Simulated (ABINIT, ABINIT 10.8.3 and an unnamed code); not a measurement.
# NaI (Fm-3m): Bethe-Salpeter spectra with ABINIT

Aim: the absorption spectrum of NaI (Fm-3m) with electron-hole interaction, and what each part of the kernel does.

Program: ABINIT 10.8.3 and the unnamed code. Level of theory: PBE and many-body steps on it, plane waves. Results are calculated unless marked as measured.

## 1. The starting structure

Symmetry: Fm-3m, No. 225, cubic system. The conventional cell has a = 6.473 Å, b = 6.473 Å, c = 6.473 Å, α = 90.00°, β = 90.00°, γ = 90.00°. Na has 6 I at 3.24 Å nearest. I has 6 Na at 3.24 Å nearest. Farther neighbours and most contacts between anions are not listed.

As a file:

```cif
data_structure
_symmetry_space_group_name_H-M 'Fm-3m'
_symmetry_Int_Tables_number 225
_cell_length_a 6.4728
_cell_length_b 6.4728
_cell_length_c 6.4728
_cell_angle_alpha 90.000
_cell_angle_beta 90.000
_cell_angle_gamma 90.000
_cell_volume 271.19
loop_
_atom_site_label
_atom_site_type_symbol
_atom_site_symmetry_multiplicity
_atom_site_Wyckoff_symbol
_atom_site_fract_x
_atom_site_fract_y
_atom_site_fract_z
_atom_site_occupancy
Na1 Na 4 a 0.00000 0.00000 0.00000 1
I1 I 4 b 0.50000 0.00000 0.00000 1
```

The cell and positions come from the Crystallography Open Database and are kept as given unless a step says otherwise. Spin-orbit coupling is left out unless a step names it.

## 2. Empty states on the mesh, 4×4×4 mesh, 58 bands

This step: ABINIT 10.8.3; DFT, PBE, plane waves, norm-conserving pseudopotentials.

The sums over transitions need many empty states on a uniform mesh; this step solves for them.

Contents of run.abi:

```
acell 3*1.0 Angstrom
rprim 
  0.000000000000 3.236400000000 3.236400000000
  3.236400000000 -0.000000000000 3.236400000000
  3.236400000000 3.236400000000 -0.000000000000
ntypat 2
znucl 11 53
natom 2
typat 1 2
xred 
  0.000000000000 0.000000000000 0.000000000000
  0.500000000000 0.500000000000 0.500000000000
pp_dirpath "pseudos"
pseudos "Na.upf, I.upf"
ecut 38
ngkpt 4 4 4
nshiftk 1
shiftk 0 0 0
kptopt 1
chksymbreak 0
iscf -2
irdden 1
istwfk *1
nband 58
nbdbuf 4
tolwfr 1e-09
nstep 60
prtvol 0
indata_prefix "in"
outdata_prefix "out"
tmpdata_prefix "tmp"
```

Started as:

```sh
> OMP_NUM_THREADS=1 mpirun -n 4 abinit run.abi > log
```

Numbers of over 12 decimals in the logs are rounded to 6 here.

Log:

```text
.Version 10.8.3 of ABINIT. v10.8.2 released Aug 2026.

 Symmetries : space group Fm -3 m (#225); Bravais cF (face-center cubic)
[... echo of the input left out ...]
== DATASET  1 ==================================================================
-   mpi_nproc: 4, omp_nthreads: 1 (-1 if OMP is not activated)

--- !DatasetInfo
iteration_state: {dtset: 1, }
dimensions: {natom: 2, nkpt: 8, mband: 58, nsppol: 1, nspinor: 1, nspden: 1, mpw: 5124, }
cutoff_energies: {ecut:  38.0, pawecutdg:  -1.0, }
[...]
1.27619    1.27619    1.27619    1.30917    1.30917    1.30917    1.31176    1.31176
   1.31176    1.36630    1.36630    1.36630    1.42893    1.42893    1.44655    1.44655
   1.44655    1.45720
 prteigrs : prtvol=0 or 1, do not print more k-points.

== END DATASET(S) ==============================================================
================================================================================

 -outvars: echo values of variables after computation  --------
            nband          58
             nkpt           8
          spgroup         225
 [... the other variables as echoed above ...]

 Calculation completed.
```

It took 16 s on 4 MPI ranks of Arm Neoverse V1, shared host; peak memory 0.31 GiB.

This step gave:

```
gap                                                           : 3.639 eV
k of the valence top                                          : 0, 0, 0
k of the conduction bottom                                    : 0, 0, 0
least direct gap                                              : 3.639 eV
k points computed                                             : 8
lowest point of the top converged band, above the valence top : 38.78 eV
```

On this mesh the gap is 3.639 eV.

The density comes from a self-consistent run that is not shown.

## 3. Screening, 4×4×4 mesh, 54 bands, screening to 98 eV

The RPA dielectric matrix is built and inverted for each q.

This step: RPA screening on PBE, plane waves, norm-conserving pseudopotentials.

Changes to run.abi since step 2:

```diff
@@ -20,10 +20,11 @@
 chksymbreak 0
-iscf -2
-irdden 1
 istwfk *1
-nband 58
-nbdbuf 4
-tolwfr 1e-09
-nstep 60
-prtvol 0
+occopt 1
+irdwfk 1
+optdriver 3
+nband 54
+ecuteps 3.6
+inclvkb 2
+awtr 1
+symchi 1
 indata_prefix "in"
```

Log:

```text
.Version 10.8.3 of ABINIT. v10.8.2 released Aug 2026.

 Symmetries : space group Fm -3 m (#225); Bravais cF (face-center cubic)
[... echo of the input left out ...]
== DATASET  1 ==================================================================
-   mpi_nproc: 4, omp_nthreads: 1 (-1 if OMP is not activated)

--- !DatasetInfo
iteration_state: {dtset: 1, }
dimensions: {natom: 2, nkpt: 8, mband: 54, nsppol: 1, nspinor: 1, nspden: 1, mpw: 5124, }
cutoff_energies: {ecut:  38.0, pawecutdg:  -1.0, }
[...]
--------------------------------------------------------------------------------
[... chi0 elements left out ...]
 For q-point:  0.000010 0.000020 0.000030
  dielectric constant =   3.2290
  dielectric constant without local fields =   3.9287

  Average fulfillment of the sum rule on Im[epsilon] for q-point    1 :     51.19  [%]
[... wings left out ...]
  q-point number  2        q = ( 0.250000, 0.000000, 0.000000) [r.l.u.]
--------------------------------------------------------------------------------
[... chi0 elements left out ...]
  Average fulfillment of the sum rule on Im[epsilon] for q-point    2 :     63.55  [%]

 [... 6 further q-points ...]
```

It took 10 s on 4 MPI ranks; peak memory 0.76 GiB.

This step gave:

```yaml
eps_infinity_with_local_fields_on_this_mesh_along_the_program_s_q_direction: 3.229
the_same_without_local_fields: 3.929
plasma_frequency: 18.04 eV
plane_waves_in_the_screening_matrix: 169
```

Local fields lower ε∞ by 18 %.

## 4. Self-energy, 4×4×4 mesh, 54 bands, screening to 98 eV

The self-energy is evaluated for the states that the input lists, and the levels follow from it, in one-shot runs by the linearised quasiparticle equation.

This step: G0W0 on PBE, plane waves, norm-conserving pseudopotentials.

Changes to run.abi since step 3:

```diff
@@ -23,8 +23,15 @@
 irdwfk 1
-optdriver 3
+optdriver 4
 nband 54
+gwcalctyp 0
+ecutsigx 38
+symsigma 1
+nkptgw 1
+kptgw 
+  0.0000000000 0.0000000000 0.0000000000
+bdgw 
+  6 12
 ecuteps 3.6
-inclvkb 2
-awtr 1
-symchi 1
+irdscr 1
+ppmodel 1
 indata_prefix "in"
```

Log:

```text
.Version 10.8.3 of ABINIT. v10.8.2 released Aug 2026.

 Symmetries : space group Fm -3 m (#225); Bravais cF (face-center cubic)
[... echo of the input left out ...]
== DATASET  1 ==================================================================
-   mpi_nproc: 4, omp_nthreads: 1 (-1 if OMP is not activated)

--- !DatasetInfo
iteration_state: {dtset: 1, }
dimensions: {natom: 2, nkpt: 8, mband: 54, nsppol: 1, nspinor: 1, nspden: 1, mpw: 5124, }
cutoff_energies: {ecut:  38.0, pawecutdg:  -1.0, }
[...]
10   8.073  -7.141  -3.086  -3.086   0.829  -0.206  -6.337   0.804   8.877
       11   8.073  -7.141  -3.086  -3.086   0.829  -0.206  -6.337   0.804   8.877
       12   8.073  -7.141  -3.086  -3.086   0.829  -0.206  -6.337   0.804   8.877

== END DATASET(S) ==============================================================
================================================================================

 -outvars: echo values of variables after computation  --------
           etotal      0.0000000000E+00
            nband          54
             nkpt           8
          spgroup         225
 [... the other variables as echoed above ...]

 Calculation completed.
```

Wall time 4.1 s (4 MPI ranks); peak memory 0.68 GiB; 16 s of CPU time.

This step gave:

```
G0W0 gap on the points computed              : 5.389 eV
starting gap on the mesh                     : 3.639 eV
k of the valence top                         : 0, 0, 0
k of the conduction bottom                   : 0, 0, 0
least direct G0W0 gap on the computed points : 5.389 eV
```

The gap on the mesh goes from 3.64 eV to 5.39 eV, a correction of +1.75 eV.

The gap opens by 1.750 eV; the next steps shift the empty bands rigidly by 1.750 eV.

## 5. Excitons

Optical absorption needs the electron-hole interaction, solved here in a basis of vertical transitions on the mesh.

This step: Bethe-Salpeter equation on PBE with a scissors shift, plane waves, norm-conserving pseudopotentials.

Changes to run.abi since step 4:

```diff
@@ -23,15 +23,17 @@
 irdwfk 1
-optdriver 4
-nband 54
-gwcalctyp 0
-ecutsigx 38
-symsigma 1
-nkptgw 1
-kptgw 
-  0.0000000000 0.0000000000 0.0000000000
-bdgw 
-  6 12
+optdriver 99
+bs_calctype 1
+mbpt_sciss 1.750 eV
+bs_loband 6
+nband 12
+bs_exchange_term 1
+bs_coulomb_term 11
+bs_coupling 0
+bs_algorithm 1
+bs_freq_mesh 0 11 0.1 eV
+zcut 0.15 eV
 ecuteps 3.6
+ecutwfn 19
+inclvkb 2
 irdscr 1
-ppmodel 1
 indata_prefix "in"
```

Log:

```text
.Version 10.8.3 of ABINIT. v10.8.2 released Aug 2026.

 Symmetries : space group Fm -3 m (#225); Bravais cF (face-center cubic)
[... echo of the input left out ...]
== DATASET  1 ==================================================================
-   mpi_nproc: 4, omp_nthreads: 1 (-1 if OMP is not activated)

--- !DatasetInfo
iteration_state: {dtset: 1, }
dimensions: {natom: 2, nkpt: 8, mband: 12, nsppol: 1, nspinor: 1, nspden: 1, mpw: 1837, }
cutoff_energies: {ecut:  19.0, pawecutdg:  -1.0, }
electrons: {nelect:   1.60000000E+01, charge:   0.00000000E+00, occopt:   1.00000000E+00, tsmear:   1.00000000E-02, }

 Exciton: Calculation of dielectric properties by solving the Bethe-Salpeter equation
 in frequency domain and reciprocal space on a transitions basis set.
 Based on a program developed by L. Reining, V. Olevano, F. Sottile,
 S. Albrecht, and G. Onida. Incorporated in ABINIT by M. Giantomassi.

.Using double precision arithmetic ; gwpc =  8

[... cell and pseudopotentials left out ...]
--------------------------------------------------------------------------------

 ==== K-mesh for the wavefunctions ====
 Number of points in the irreducible wedge :     8
[... list of points left out ...]
 Together with 48 symmetry operations and time-reversal symmetry
 yields    64 points in the full Brillouin Zone.

 ==== Q-mesh for the screening function ====
 Number of points in the irreducible wedge :     8
[... list of points left out ...]
 Together with 48 symmetry operations and time-reversal symmetry
 yields    64 points in the full Brillouin Zone.

 vcoul_init : cutoff-mode = AUXILIARY_FUNCTION
 q-points for optical limit:   1
     1)      0.000010    0.000020    0.000030
 setmesh: FFT mesh size selected  =    25x   25x   25
          total number of points  =        15625

 ==== Fundamental parameters for the solution of the Bethe-Salpeter equation: ====
 Algorithm: Direct diagonalization.
 Dimension of the v, W matrices,  npweps  = 169
 Cutoff for the wavefunctions,    npwwfn  = 1837
 Number of k-points in the IBZ,   nkibz   = 8
 Highest empty band included,     nband   = 12
 === Spin UP ===
 Number of resonant transitions          768
 Lowest occupied state                   6
 Highest occupied state                  8
 Lowest unoccupied state                 9
 Highest unoccupied state                12
 Minimum frequency [eV]           Emin    =   0.00
 Maximum frequency [eV]           Emax    =  11.00
 Frequency step [eV]              dE      =   0.10
 Lorentzian broadening [eV]       eta     =   0.15
 RPA L0 with KS energies and KS wavefunctions
 Scissors operator energy [eV] =          1.75
 Local fields effects (v term) included
 Excitonic effects (W term) included
 Full W_GG' included
 W is read from an external SCR file
 Resonant-only calculation (Hermitian case)

 Calculating epsilon_Macro(q-->0,w), along the following directions:
 q = (  1.123959  0.000000  0.000000) [r.l.u.]
 q = (  0.000000  1.123959  0.000000) [r.l.u.]
 q = (  0.000000  0.000000  1.123959) [r.l.u.]
 q = (  0.000000  0.973377  0.973377) [r.l.u.]
 q = (  0.973377  0.000000  0.973377) [r.l.u.]
 q = (  0.973377  0.973377  0.000000) [r.l.u.]
 Number of electrons calculated from density =   15.9693; Expected =   16.0000
 average of density, n =  0.034904
 r_s =    1.8982
 omega_plasma =   18.0215 [eV]

. Writing resonant excitonic Hamiltonian on file out_BSR; file size=   0.00 [Gb].
 Direct diagonalization of the resonant excitonic Hamiltonian, Matrix size= 768
. Using LAPACK sequential version.
 Excitonic eigenvalues in eV up to n=   32
   4.58567   4.58715   4.58751   5.75692   5.77412   5.77779   6.03453   6.04435
   6.04475   6.06107   6.06218   6.06231   6.06675   6.06813   6.07351   6.07481
   6.11787   6.11813   6.11871   6.15120   6.18603   6.18919   6.22779   6.23599
   6.23948   6.37473   6.37482   6.38446   6.38691   6.38786   6.38853   6.38898

 First excitonic eigenvalue=    4.59 [eV]
 Last  excitonic eigenvalue=   14.27 [eV]

 GW  direct gap       5.39  0.00 [eV]
 EXC direct gap       4.59  0.00 [eV]
 EXC binding energy   0.80  0.00 [eV]

 Excitonic eigenvalues up to the GW energy gap [eV]
  1 (  4.59  0.00)
  2 (  4.59  0.00)
  3 (  4.59  0.00)

 Macroscopic dielectric function:
 omega [eV] <KS_RPA_nlf>  <GW_RPA_nlf>  <BSE>
   0.0000   3.5998   0.0000   3.0366   0.0000   3.3644   0.0000
   0.1000   3.6005   0.0021   3.0370   0.0010   3.3650   0.0017
   0.2000   3.6026   0.0043   3.0379   0.0019   3.3666   0.0033
   0.3000   3.6062   0.0064   3.0395   0.0029   3.3694   0.0050
   0.4000   3.6112   0.0086   3.0417   0.0038   3.3733   0.0067
   0.5000   3.6177   0.0109   3.0446   0.0048   3.3783   0.0084
   0.6000   3.6256   0.0131   3.0481   0.0058   3.3844   0.0101
   0.7000   3.6351   0.0155   3.0523   0.0068   3.3918   0.0119
   0.8000   3.6462   0.0179   3.0571   0.0078   3.4003   0.0138
   0.9000   3.6589   0.0204   3.0627   0.0088   3.4101   0.0156

 Writing KS-RPA macroscopic dielectric function without local fields to file: out_RPA_NLF_MDF
 Writing GW-RPA macroscopic dielectric function without local fields to file: out_GW_NLF_MDF
 Writing EXC Macroscopic dielectric function to file: out_EXC_MDF

== END DATASET(S) ==============================================================
================================================================================

 -outvars: echo values of variables after computation  --------
           etotal      0.0000000000E+00
            nband          12
             nkpt           8
          spgroup         225
 [... the other variables as echoed above ...]

 Calculation completed.
```

The job ended after 17 s (4 MPI ranks; peak memory 0.38 GiB; 67 s of CPU time).

This step gave:

```
direct gap of the transition levels                            : 5.389 eV
transitions in the window                                      : 768
first strong exciton (over a fiftieth of the strongest listed) : 4.586 eV
lowest state                                                   : 4.586 eV
binding of the lowest state below the direct gap               : 0.8033 eV
Coulomb term of one mesh cell                                  : 0.7765 eV
```

The binding is 1.0 times the screened Coulomb term of one mesh cell (0.78 eV), so it is not shown settled.

The lowest state lies at 4.586 eV, 0.803 eV under the direct gap.

Lines within 3 meV are set at the lowest of them, and the highest group, which the list may cut short, is left out. Lines of the exciton spectrum (strongest = 100):

| position (eV) | lines merged | oscillator strength, relative |
| --- | --- | --- |
| 4.586 | 3 | 100 |
| 5.757 | 1 | 85 |
| 5.774 | 1 | 82 |
| 5.778 | 1 | 80 |
| 6.035 | 1 | 0.0 |
| 6.044 | 2 | 0.0 |
| 6.061 | 3 | 0.0 |
| 6.067 | 2 | 0.0 |

The ε₂ has structure finer than the step of the table below, so its rows give means over 0.5 eV, whole bins alone (the curve runs from 0 to 10.9 eV). Peaks (eV: height): BSE 4.60: 5.05, 5.80: 11.9, 7.00: 6.96, 8.90: 5.04, 9.90: 4.78; no electron-hole interaction 5.40: 2.16, 6.80: 6.40, 7.80: 9.86, 8.20: 7.10, 9.50: 6.15; Kohn-Sham, no shift 3.60: 2.02, 5.10: 6.75, 6.00: 10.2, 6.50: 7.22, 7.80: 5.99, 8.80: 5.84.

Mean over the three Cartesian directions of q; broadening 0.15 eV; transition window only. Limits: finite bands, cutoff and mesh; no spin-orbit coupling; exciton not shown settled in the k mesh. The ε₂ by photon energy; means over each step:

| photon energy (eV) | BSE | no electron-hole interaction | Kohn-Sham, no shift |
| --- | --- | --- | --- |
| 0.5 | 0.00847 | 0.00482 | 0.0109 |
| 1.0 | 0.0177 | 0.00989 | 0.0231 |
| 1.5 | 0.0288 | 0.0156 | 0.0384 |
| 2.0 | 0.0434 | 0.0222 | 0.0605 |
| 2.5 | 0.0649 | 0.0306 | 0.100 |
| 3.0 | 0.101 | 0.0417 | 0.220 |
| 3.5 | 0.181 | 0.0579 | 1.21 |
| 4.0 | 0.500 | 0.0850 | 0.720 |
| 4.5 | 3.03 | 0.146 | 0.818 |
| 5.0 | 1.42 | 0.506 | 4.50 |
| 5.5 | 4.56 | 1.32 | 4.98 |
| 6.0 | 5.93 | 0.560 | 7.49 |
| 6.5 | 2.98 | 2.04 | 6.07 |
| 7.0 | 5.22 | 5.57 | 3.53 |
| 7.5 | 4.02 | 6.00 | 4.43 |
| 8.0 | 2.25 | 7.15 | 5.56 |
| 8.5 | 2.83 | 4.63 | 5.13 |
| 9.0 | 4.19 | 3.65 | 4.01 |
| 9.5 | 3.81 | 5.28 | 2.17 |
| 10.0 | 3.89 | 5.44 | 0.994 |
| 10.5 | 3.28 | 4.94 | 0.384 |

## 6. Triplet (no exchange term)

Changes to run.abi since step 5:

```diff
@@ -27,4 +27,4 @@
 bs_loband 6
-nband 12
-bs_exchange_term 1
+nband 10
+bs_exchange_term 0
 bs_coulomb_term 11
@@ -32,3 +32,3 @@
 bs_algorithm 1
-bs_freq_mesh 0 11 0.1 eV
+bs_freq_mesh 0 9 0.05 eV
 zcut 0.15 eV
```

Log:

```text
.Version 10.8.3 of ABINIT. v10.8.2 released Aug 2026.

 Symmetries : space group Fm -3 m (#225); Bravais cF (face-center cubic)
[... echo of the input left out ...]
== DATASET  1 ==================================================================
-   mpi_nproc: 4, omp_nthreads: 1 (-1 if OMP is not activated)

--- !DatasetInfo
iteration_state: {dtset: 1, }
dimensions: {natom: 2, nkpt: 8, mband: 10, nsppol: 1, nspinor: 1, nspden: 1, mpw: 1837, }
cutoff_energies: {ecut:  19.0, pawecutdg:  -1.0, }
electrons: {nelect:   1.60000000E+01, charge:   0.00000000E+00, occopt:   1.00000000E+00, tsmear:   1.00000000E-02, }

 Exciton: Calculation of dielectric properties by solving the Bethe-Salpeter equation
 in frequency domain and reciprocal space on a transitions basis set.
 Based on a program developed by L. Reining, V. Olevano, F. Sottile,
 S. Albrecht, and G. Onida. Incorporated in ABINIT by M. Giantomassi.

.Using double precision arithmetic ; gwpc =  8

[... cell and pseudopotentials left out ...]
--------------------------------------------------------------------------------

 ==== K-mesh for the wavefunctions ====
 Number of points in the irreducible wedge :     8
[... list of points left out ...]
 Together with 48 symmetry operations and time-reversal symmetry
 yields    64 points in the full Brillouin Zone.

 ==== Q-mesh for the screening function ====
 Number of points in the irreducible wedge :     8
[... list of points left out ...]
 Together with 48 symmetry operations and time-reversal symmetry
 yields    64 points in the full Brillouin Zone.

 vcoul_init : cutoff-mode = AUXILIARY_FUNCTION
 q-points for optical limit:   1
     1)      0.000010    0.000020    0.000030
 setmesh: FFT mesh size selected  =    25x   25x   25
[...]
q = (  0.973377  0.973377  0.000000) [r.l.u.]
 Number of electrons calculated from density =   15.9693; Expected =   16.0000
 average of density, n =  0.034904
 r_s =    1.8982
 omega_plasma =   18.0215 [eV]

. Writing resonant excitonic Hamiltonian on file out_BSR; file size=   0.00 [Gb].
 Direct diagonalization of the resonant excitonic Hamiltonian, Matrix size= 384
. Using LAPACK sequential version.
 Excitonic eigenvalues in eV up to n=   32
   4.56586   4.56752   4.56801   5.69640   5.71457   5.71985   6.03375   6.04697
   6.04832   6.05579   6.05710   6.06542   6.06613   6.06673   6.07989   6.08041
   6.11290   6.11325   6.11381   6.16226   6.17709   6.18015   6.19689   6.22493
   6.22968   6.36866   6.36908   6.38157   6.38389   6.38477   6.38527   6.39258

 First excitonic eigenvalue=    4.57 [eV]
 Last  excitonic eigenvalue=   10.66 [eV]

 GW  direct gap       5.39  0.00 [eV]
 EXC direct gap       4.57  0.00 [eV]
 EXC binding energy   0.82  0.00 [eV]

 Excitonic eigenvalues up to the GW energy gap [eV]
  1 (  4.57  0.00)
  2 (  4.57  0.00)
  3 (  4.57  0.00)

 Macroscopic dielectric function:
 omega [eV] <KS_RPA_nlf>  <GW_RPA_nlf>  <BSE>
   0.0000   3.0460   0.0000   2.5762   0.0000   2.9749   0.0000
   0.0500   3.0461   0.0010   2.5763   0.0004   2.9751   0.0008
   0.1000   3.0466   0.0019   2.5765   0.0008   2.9755   0.0017
[...]
0.4000   3.0562   0.0077   2.5806   0.0033   2.9839   0.0068
   0.4500   3.0589   0.0087   2.5818   0.0037   2.9862   0.0076

 Writing KS-RPA macroscopic dielectric function without local fields to file: out_RPA_NLF_MDF
 Writing GW-RPA macroscopic dielectric function without local fields to file: out_GW_NLF_MDF
 Writing EXC Macroscopic dielectric function to file: out_EXC_MDF

== END DATASET(S) ==============================================================
================================================================================

 -outvars: echo values of variables after computation  --------
           etotal      0.0000000000E+00
            nband          10
             nkpt           8
          spgroup         225
 [... the other variables as echoed above ...]

 Calculation completed.
```

The job ended after 5.9 s (4 MPI ranks; peak memory 0.35 GiB).

The lowest triplet lies at 4.566 eV; without spin-orbit coupling triplets are dark, so no spectrum is read.

(Continued in part 2 of 3.)

[Paths, hosts, dates, memory and timing lines, banners, echoed tables and standing remarks are left out of the program output.]

[Logs are printed without paths, hosts, clocks, repeated set-up lines and the standing remarks that a program may print on its own settings, such as how far it seeks lower states.]

[Runs of the session that timed out or met a known fault of the program may be left out.]

[Hosts, paths, dates, database ids (printed as entryN), source tags and the programs' standing remarks are cut or masked in the printed files.]

[G0W0 gaps are taken among the corrected bands and points alone; a level outside them can change the order at an edge.]

[Where the unnamed code stands beside ABINIT at settings called matched, ABINIT's density can come from a denser mesh and the files from another edition; pairs whose starting gaps differed by over 0.03 eV were left out, so agreement reads better than it is.]
